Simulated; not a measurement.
# Charge state −2 of O_i (4-fold void) in SiO2 (P4_2/mnm), part 2 of 2

How does the lattice of SiO2 (P4_2/mnm) respond to O_i (4-fold void) at charge −2, and which states lie at the filling edge? The model is a cell of 96 host atoms with 1 O put in.

Plane-wave PAW DFT, r2SCAN; relaxation and single points of a defect supercell at fixed charge in a uniform background.

So far: Set-up; Relaxing the atoms, r2SCAN.

**2. Relaxing the atoms, r2SCAN (continued)**

Level of this step: plane-wave PAW DFT, r2SCAN; relaxation of all atoms of a defect supercell at fixed charge in a uniform background; PAW set soft_1.

Step by step:

| step | energy less that of the first step (eV) | largest force component (eV/Å) |
| --- | --- | --- |
| 1 | 0.0000 | 12.3250 |
| 2 | -9.0467 | 6.7844 |
| 3 | -13.1381 | 1.5718 |
| 4 | -14.1641 | 1.2053 |
| 5 | -14.6961 | 0.9548 |
| 6 | -15.0850 | 0.3253 |
| 7 | -15.2484 | 0.5271 |
| 8 | -15.4301 | 0.8803 |
| 9 | -15.3625 | 1.5035 |
| 10 | -15.4828 | 0.1005 |
| 11 | -15.4854 | 0.0313 |
| 12 | -15.4856 | 0.0034 |

Relaxation step 9 was tried and not accepted.

The atoms that moved most (Å, from the sites as typed, ahead of the random displacement, the mean shift of all atoms taken out):

| atom | dx | dy | dz | length |
| --- | --- | --- | --- | --- |
| O83 | -0.577 | -0.384 | 0.555 | 0.888 |
| O97 | -0.406 | -0.682 | 0.099 | 0.800 |
| O68 | -0.124 | 0.199 | -0.086 | 0.250 |
| O29 | -0.178 | 0.145 | 0.072 | 0.241 |
| O89 | 0.213 | -0.058 | -0.094 | 0.239 |
| O80 | 0.079 | -0.191 | 0.080 | 0.222 |
| Si52 | 0.115 | -0.094 | -0.007 | 0.148 |
| Si85 | 0.071 | 0.064 | -0.075 | 0.122 |

The largest force component ends at 0.0034 eV/Å, within the tolerance of 0.02 eV/Å. The energy fell by 15.49 eV, counted from the randomly displaced start.

Neighbours of O97 at the end:

| atom | distance (Å) |
| --- | --- |
| Si85 | 1.657 |
| Si52 | 1.769 |
| O83 | 1.787 |
| O89 | 2.093 |
| O68 | 2.142 |
| O24 | 2.305 |
| O70 | 2.410 |
| Si74 | 2.474 |
| O78 | 2.521 |

Among the bonds that opened: O83–Si85 1.76 to 2.47 Å.

Among the atoms that came to bonding distance: Si85–O97 1.66 Å (from 2.20).

**3. Single point**

Defect states can disperse in a cell of this size, so the energy is taken again at a 2×2×2 shifted mesh, on the relaxed structure. This run also reports how far each state near the gap is spread, and the spin density at the nuclei.

The sampling is now a 2×2×2 shifted mesh.

File qm2_M2.point/input.yaml:

```yaml
crystal:
  checkpoint: "../qm2_M2.relax.run"
  host: checkpoint
total_charge: -2
basis:
  ecutwfc: 500
  xc_grid: 2
hamiltonian:
  xc: r2scan
  pseudopotentials: { kind: paw, paw: { folder: soft_1 } }
kpoints:
  mp_grid: { grid: [2, 2, 2], shift: [0.5, 0.5, 0.5] }
magnetization:
  spin_polarized: true
  initial_magnetization: 2
  spin_locking: { lock_magnetization: hard }
scf:
  occupations: { method: fermi_dirac, width: 0.01 }
  max_iter: 80
output:
  forces: true
  eigenvalues: true
  charged_corrections:
    epsilon: [3.41, 3.41, 3.58]
    static_epsilon: [11.6, 11.6, 9.01]
    defect_position: [0.6875, 0.4375, 0.5625]
  eigenstates: { localisation: true }
  populations: true
  efg: {}
checkpoint:
  read: "../qm2_M2.relax.run"
  write: "../qm2_M2.point.run"
  compress: false
  write_wavefunctions: false
  write_every: 100000
```

Command:

```console
> dft run input.yaml --threads 4 --pin off --max-ram 15073MiB --backend cpu --events-out ev --progress --plain --runs-dir out
```

Numbers of over 12 decimals in the logs are rounded to 6 here.

The program printed:

```text
[...]
Warning: at least one further symmetry operation maps every atom of the structure, as the run holds it, onto an atom to within 2.98e-5 (fractional), and is not used: no operation is sought that the atoms, as the run holds them, miss by more than 2.00e-5, [...]
[...]
crystal.checkpoint: the structure is that of <dir>, a `relax` run, at its step 12: its result, under r2scan at a charge of -2 e; 97 atoms read, 0 with a starting moment; crystal.structure_sha256 for this input is
[...]
Crystal: 97 atoms, lattice volume = 747.688 Å³
Basis set: ecut = 500 eV, 18959 PW (Γ), exchange–correlation on 150×150×180 points (8 copies of the dense FFT grid, shifted against one another)
Bands: 358, of which v1, the nominal top of the filled ones, is band 260 counted from 1 (259 counted from 0)
Symmetry: 1 space group operations
[...]
k-points: 4 of 8 (time reversal used)
[...]
Stability of the state it starts from, as read at its close in the collinear treatment: not read, because the mixer in use, unlike msr1, does not test its closes by its own steps (another_mixer); its run was given moments
Starting moments: Σ|m| = 2 μB on 97 of 97 sites; this step starts from the density that it was given
[...]
SCF iter   8: F=-57478.835054 eV  HF=-57478.835054 eV  |F-HF|=6.55e-9  |Δ(HF+E_count)|=   3.00e-8  Δρ=1.13e-6 (↑1.08e-6 ↓1.13e-6)  dr2=1.74e-8  dr2_τ=4.27e-10  dr2_m=1.53e-10  M=2.000 μB ∫|m|=2.117 μB  ethr=1.92e-11  ⟨swp⟩=12.2  Hψ=14451  notcnv=0
SCF 1 converged in 8 iterations: F = -57478.835054 eV  dr2 = 1.74e-8
[...]
this state was not tested for a lower state beside it, because the mixer in use, unlike msr1, does not test its closes by its own steps (another_mixer; see scf.mixing.algorithm and scf.lower_state_search)
SCF converged after 8 iterations
Magnetization: 2.0000 μB (261.0000 up, 259.0000 down)
Absolute magnetization: 2.1157 μB (∫|ρ↑−ρ↓|, with the PAW one-centre terms)
[...]
Per-site moments (μB) at R_I (Å): [(0.00506365, 0.702242), (0.00684503, 0.713915), (0.00783328, 0.718363), [... 94 left out ...]
Free energy (F): -57478.835054 eV
[...]
Internal energy: -57478.835054 eV  (E = F + TS)
E sigma→0 (E₀):  -57478.835054 eV
Fermi energy:    15.857759 (↑ 17.838270, ↓ 12.243166) eV
[...]
--- Forces (eV/Å), atoms counted from 1 ---
  atom   1  Si     0.00863755     0.00134148    -0.01135475
  atom   2  Si     0.00975497     0.00061932    -0.02117284
  [... 49 atoms left out ...]
  atom  52  Si    -0.00249905     0.00413500    -0.00061268
  [... 9 atoms left out ...]
  atom  62  Si    -0.00440052    -0.01301863     0.00832126
  [... 5 atoms left out ...]
  atom  68  O     -0.02223657     0.03820717    -0.03784737
  [... 1 atom left out ...]
  atom  70  O      0.02131634    -0.00601422    -0.00961805
  [... 7 atoms left out ...]
  atom  78  O     -0.01067242    -0.01571587     0.00457851
  [... 4 atoms left out ...]
  atom  83  O      0.00446488    -0.04669617     0.01157973
  [... 1 atom left out ...]
  atom  85  Si    -0.00723781    -0.00679475     0.03593735
  [... 1 atom left out ...]
  atom  87  Si    -0.01453644    -0.00871612     0.01028172
  [... 1 atom left out ...]
  atom  89  O     -0.00357076     0.01518368    -0.01347879
  [... 7 atoms left out ...]
  atom  97  O      0.04575079    -0.00452043    -0.00982302
  max |Σ_I F_I| component: 6.70e-3 eV/Å
--- PAW observables at the nuclei: V_zz in 10²¹ V/m², potentials from the cell's mean, atoms counted from 1 ---
  [... 102 lines on atoms farther from the defect left out ...]
  atom  52  Si V_zz =    -1.242207   η = 0.2179   by run symmetry: allowed
            electrostatic potential = -1360.199829 V   contact ρ = 12844.449540 e/Å³   contact ρ_s (e/Å³): all electrons +1.831814, valence +1.843636
  [... 18 lines on atoms farther from the defect left out ...]
  atom  62  Si V_zz =    -1.590684   η = 0.6174   by run symmetry: allowed
[...]
atom  68  O  V_zz =   -11.963855   η = 0.3849   by run symmetry: allowed
[...]
atom  70  O  V_zz =   -11.927910   η = 0.1578   by run symmetry: allowed
[...]
atom  78  O  V_zz =   -11.538691   η = 0.1760   by run symmetry: allowed
[...]
atom  83  O  V_zz =   -10.016071   η = 0.3575   by run symmetry: allowed
[...]
atom  85  Si V_zz =    -3.993381   η = 0.9031   by run symmetry: allowed
[...]
atom  87  Si V_zz =    -1.711290   η = 0.9407   by run symmetry: allowed
[...]
atom  89  O  V_zz =   -11.146004   η = 0.1918   by run symmetry: allowed
[...]
atom  97  O  V_zz =   -10.020079   η = 0.3581   by run symmetry: allowed
[...]
F Makov-Payne    = n/a  (the rows are of the electrons' constant alone; dft place-levels tells what screens the charge)
[...]
--- Band table (eV; the first three rows and the last of 8) ---
[...]
[... further k-points left out ...]
--- Löwdin populations: 97 sites ---
  site symbol       q [e]    m [muB]
     0     Si      2.3571     0.0121
     1     Si      2.3634     0.0150
  [... 49 atoms left out ...]
    51     Si      2.3739     0.0238
  [... 9 atoms left out ...]
    61     Si      2.3645     0.0137
  [... 5 atoms left out ...]
    67      O      6.7438     0.0160
  [... 1 atom left out ...]
    69      O      6.7318     0.0085
  [... 7 atoms left out ...]
    77      O      6.7397     0.0055
  [... 4 atoms left out ...]
    82      O      6.6222     0.4899
  [... 1 atom left out ...]
    84     Si      2.3579     0.0095
  [... 1 atom left out ...]
    86     Si      2.3689     0.0247
  [... 1 atom left out ...]
    88      O      6.7339     0.0260
  [... 7 atoms left out ...]
    96      O      6.6221     0.4900
  spilling = 0.012063 (of n_electrons = 520.000000)
```

The job ended after 5 min (4 threads of Arm Neoverse V2, shared host; peak memory 6.9 GiB).

In the SCF lines HF is the Harris–Foulkes energy and dr2 the Hartree energy of the density residual, in eV; the loop may stop once dr2 is under the threshold and the program's other checks hold. Hψ counts applications of the Hamiltonian.

Under r2SCAN at a 2×2×2 shifted mesh the largest force component on this structure is 0.05 eV/Å.

States next to the filling edge at the first k-point, on the run's own zero (eigenstates.tsv). The participation number counts the atoms that a state is spread over, of 97; bands count from 0.

| spin | band | energy (eV) | occupation | participation | largest share on | share |
| --- | --- | --- | --- | --- | --- | --- |
| down | 253 | 9.380 | 1.00 | 43.5 | O9 | 0.05 |
| down | 254 | 9.510 | 1.00 | 50.5 | O9 | 0.05 |
| down | 255 | 9.675 | 1.00 | 16.1 | O83 | 0.11 |
| down | 256 | 10.044 | 1.00 | 47.7 | O83 | 0.06 |
| down | 257 | 10.117 | 1.00 | 9.7 | O29 | 0.17 |
| down | 258 | 10.282 | 1.00 | 7.8 | O97 | 0.23 |
| down | 259 | 14.075 | 0.00 | 2.9 | O83 | 0.42 |
| down | 260 | 17.072 | 0.00 | 87.8 | Si75 | 0.02 |
| down | 261 | 18.297 | 0.00 | 77.8 | Si52 | 0.03 |
| down | 262 | 18.448 | 0.00 | 42.7 | Si52 | 0.09 |
| down | 263 | 18.524 | 0.00 | 64.1 | Si76 | 0.04 |
| up | 255 | 9.508 | 1.00 | 57.9 | O9 | 0.05 |
| up | 256 | 9.879 | 1.00 | 10.0 | O83 | 0.16 |
| up | 257 | 9.994 | 1.00 | 19.8 | O97 | 0.12 |
| up | 258 | 10.081 | 1.00 | 32.4 | O97 | 0.09 |
| up | 259 | 11.692 | 1.00 | 3.2 | O83 | 0.39 |
| up | 260 | 16.993 | 1.00 | 87.1 | Si52 | 0.02 |
| up | 261 | 18.229 | 0.00 | 66.1 | Si52 | 0.06 |
| up | 262 | 18.350 | 0.00 | 38.8 | Si52 | 0.09 |
| up | 263 | 18.451 | 0.00 | 60.3 | Si76 | 0.04 |
| up | 264 | 18.519 | 0.00 | 64.4 | Si37 | 0.05 |
| up | 265 | 18.645 | 0.00 | 56.0 | Si27 | 0.05 |

Under r2SCAN at the first k-point of a 2×2×2 shifted mesh, the highest filled state is spin up, spread over 87 of 97 atoms, and the lowest empty one, 2.92 eV below it, is spin down, spread over 3 of 97 atoms.

Valence electrons by atom (Löwdin), nearest atoms first, with the excess over far atoms of the same element, which can also hold differences between inequivalent host sites (the log counts sites from 0):

| atom | distance from the centre (Å) | electrons | excess |
| --- | --- | --- | --- |
| O97 | 0.80 | 6.622 | -0.122 |
| O70 | 1.68 | 6.732 | -0.013 |
| O89 | 1.88 | 6.734 | -0.011 |
| O68 | 1.89 | 6.744 | -0.001 |
| Si52 | 2.09 | 2.374 | 0.009 |
| Si85 | 2.16 | 2.358 | -0.007 |
| Si87 | 2.20 | 2.369 | 0.004 |
| Si62 | 2.20 | 2.364 | -0.001 |

The largest moments in the atoms' spheres: O97 0.40, O83 0.40, O89 0.03, O80 0.03, O68 0.02, O29 0.02 μB.

Isotropic hyperfine couplings from the contact spin densities (Fermi contact term with core polarisation, no dipolar part), the largest:

| atom | isotope | distance from the centre (Å) | contact spin density (e/Å³) | A (MHz) |
| --- | --- | --- | --- | --- |
| Si28 | 29Si | 4.69 | 1.87 | -123.4 |
| Si52 | 29Si | 2.09 | 1.83 | -120.6 |
| Si76 | 29Si | 3.91 | 1.55 | -102.3 |
| Si4 | 29Si | 5.05 | 1.55 | -102.3 |
| Si75 | 29Si | 4.70 | 1.54 | -101.2 |
| Si87 | 29Si | 2.20 | 1.54 | -101.2 |
| Si37 | 29Si | 2.89 | 1.31 | -86.4 |
| Si50 | 29Si | 4.70 | 1.31 | -86.3 |
| Si51 | 29Si | 5.11 | 1.24 | -81.4 |
| Si39 | 29Si | 5.09 | 1.24 | -81.4 |

From the caveats of place-levels on the r2SCAN run of this state at a 2×2×2 shifted mesh, each cut to its opening words:

- charge −2 (2 μB): it parts from the run at its places by a charge that spreads by about 1.9 Å along one vector (1.4 Å or more is wide), by the spins about the atoms, where the [...]
- charge −2 (2 μB): its displacements don't fall off away from the defect: farther atoms stand 0.018 Å off the host's places
- charge −2 (2 μB): its moments are held at its close (magnetization.spin_locking), by a field of 1.782 eV a Bohr magneton, and its energy and levels are of the state that this [...]
- charge −2 (2 μB): flagged: stability check not made

**4. Summary of results**

```yaml
charge: −2
total_moment: 2.00 μB, locked in the input
energy_over_the_lowest_state_of_this_charge_uncorrected: 4.45 eV
energy_gained_in_the_first_finished_relaxation_of_this_state_as_set_up: 15.49 eV, from the start as set up
largest_displacement_from_the_places_given_at_the_start: 0.89 Å
neighbours_of_o97: Si 1.66, Si 1.77, O 1.79, O 2.09, O 2.14, O 2.31 Å
correction_by_place_levels_image_charge_and_alignment_r2scan: 0.30 eV
highest_filled_state_at_the_first_k_point: spin up, spread over 87 of 97 atoms
lowest_empty_state_at_the_first_k_point: 2.92 eV below it, spin down, spread over 3 of 97 atoms
largest_moment_in_an_atom_s_sphere: 0.40 μB on O97; 1 other comes within a tenth of that
largest_contact_hyperfine_coupling: -123 MHz (29Si, Si28)
```

At charge −2 the cell relaxes by 15.49 eV from its start (a figure that depends in part on that start) in its first finished relaxation; after the last one (r2SCAN) atoms stand up to 0.89 Å from the places given at the start; at the first k-point the highest filled state is spread over 87 of 97 atoms and the lowest empty one lies 2.92 eV below it. place-levels (r2SCAN) holds charge −2 at 0 μB (lowest) and 2 μB (4.30 eV over the lowest), and puts (−1/−2) at 3.28 eV (no change of the lowest state) above the valence top, with a gap of 6.53 eV. Another run of this charge, with another spin or start, lies 4.45 eV lower under r2SCAN at a 2×2×2 shifted mesh, so this is not the ground state. The energy fell by 15.486 eV from the randomly displaced start; against the sites as typed, O83 ends farthest off, by 0.89 Å, once the mean shift is taken out. O97 ends 0.80 Å from where it was put, so the defect's name tells the start alone. What this leaves open: r2SCAN makes the gap too small and tends to spread out bound carriers.

[Logs are printed without paths, hosts, clocks, repeated set-up lines and the standing remarks that a program may print on its own settings, such as how far it seeks lower states.]

[Hosts, paths, dates, database ids (printed as entryN), source tags and the programs' standing remarks are cut or masked in the printed files.]

[A defect's name tells the site on which it was built; relaxed atoms can leave that site.]

[For some hosts the program warned that the k-mesh of the response run may be too coarse for force constants and the static dielectric constant; such warnings are not shown here.]
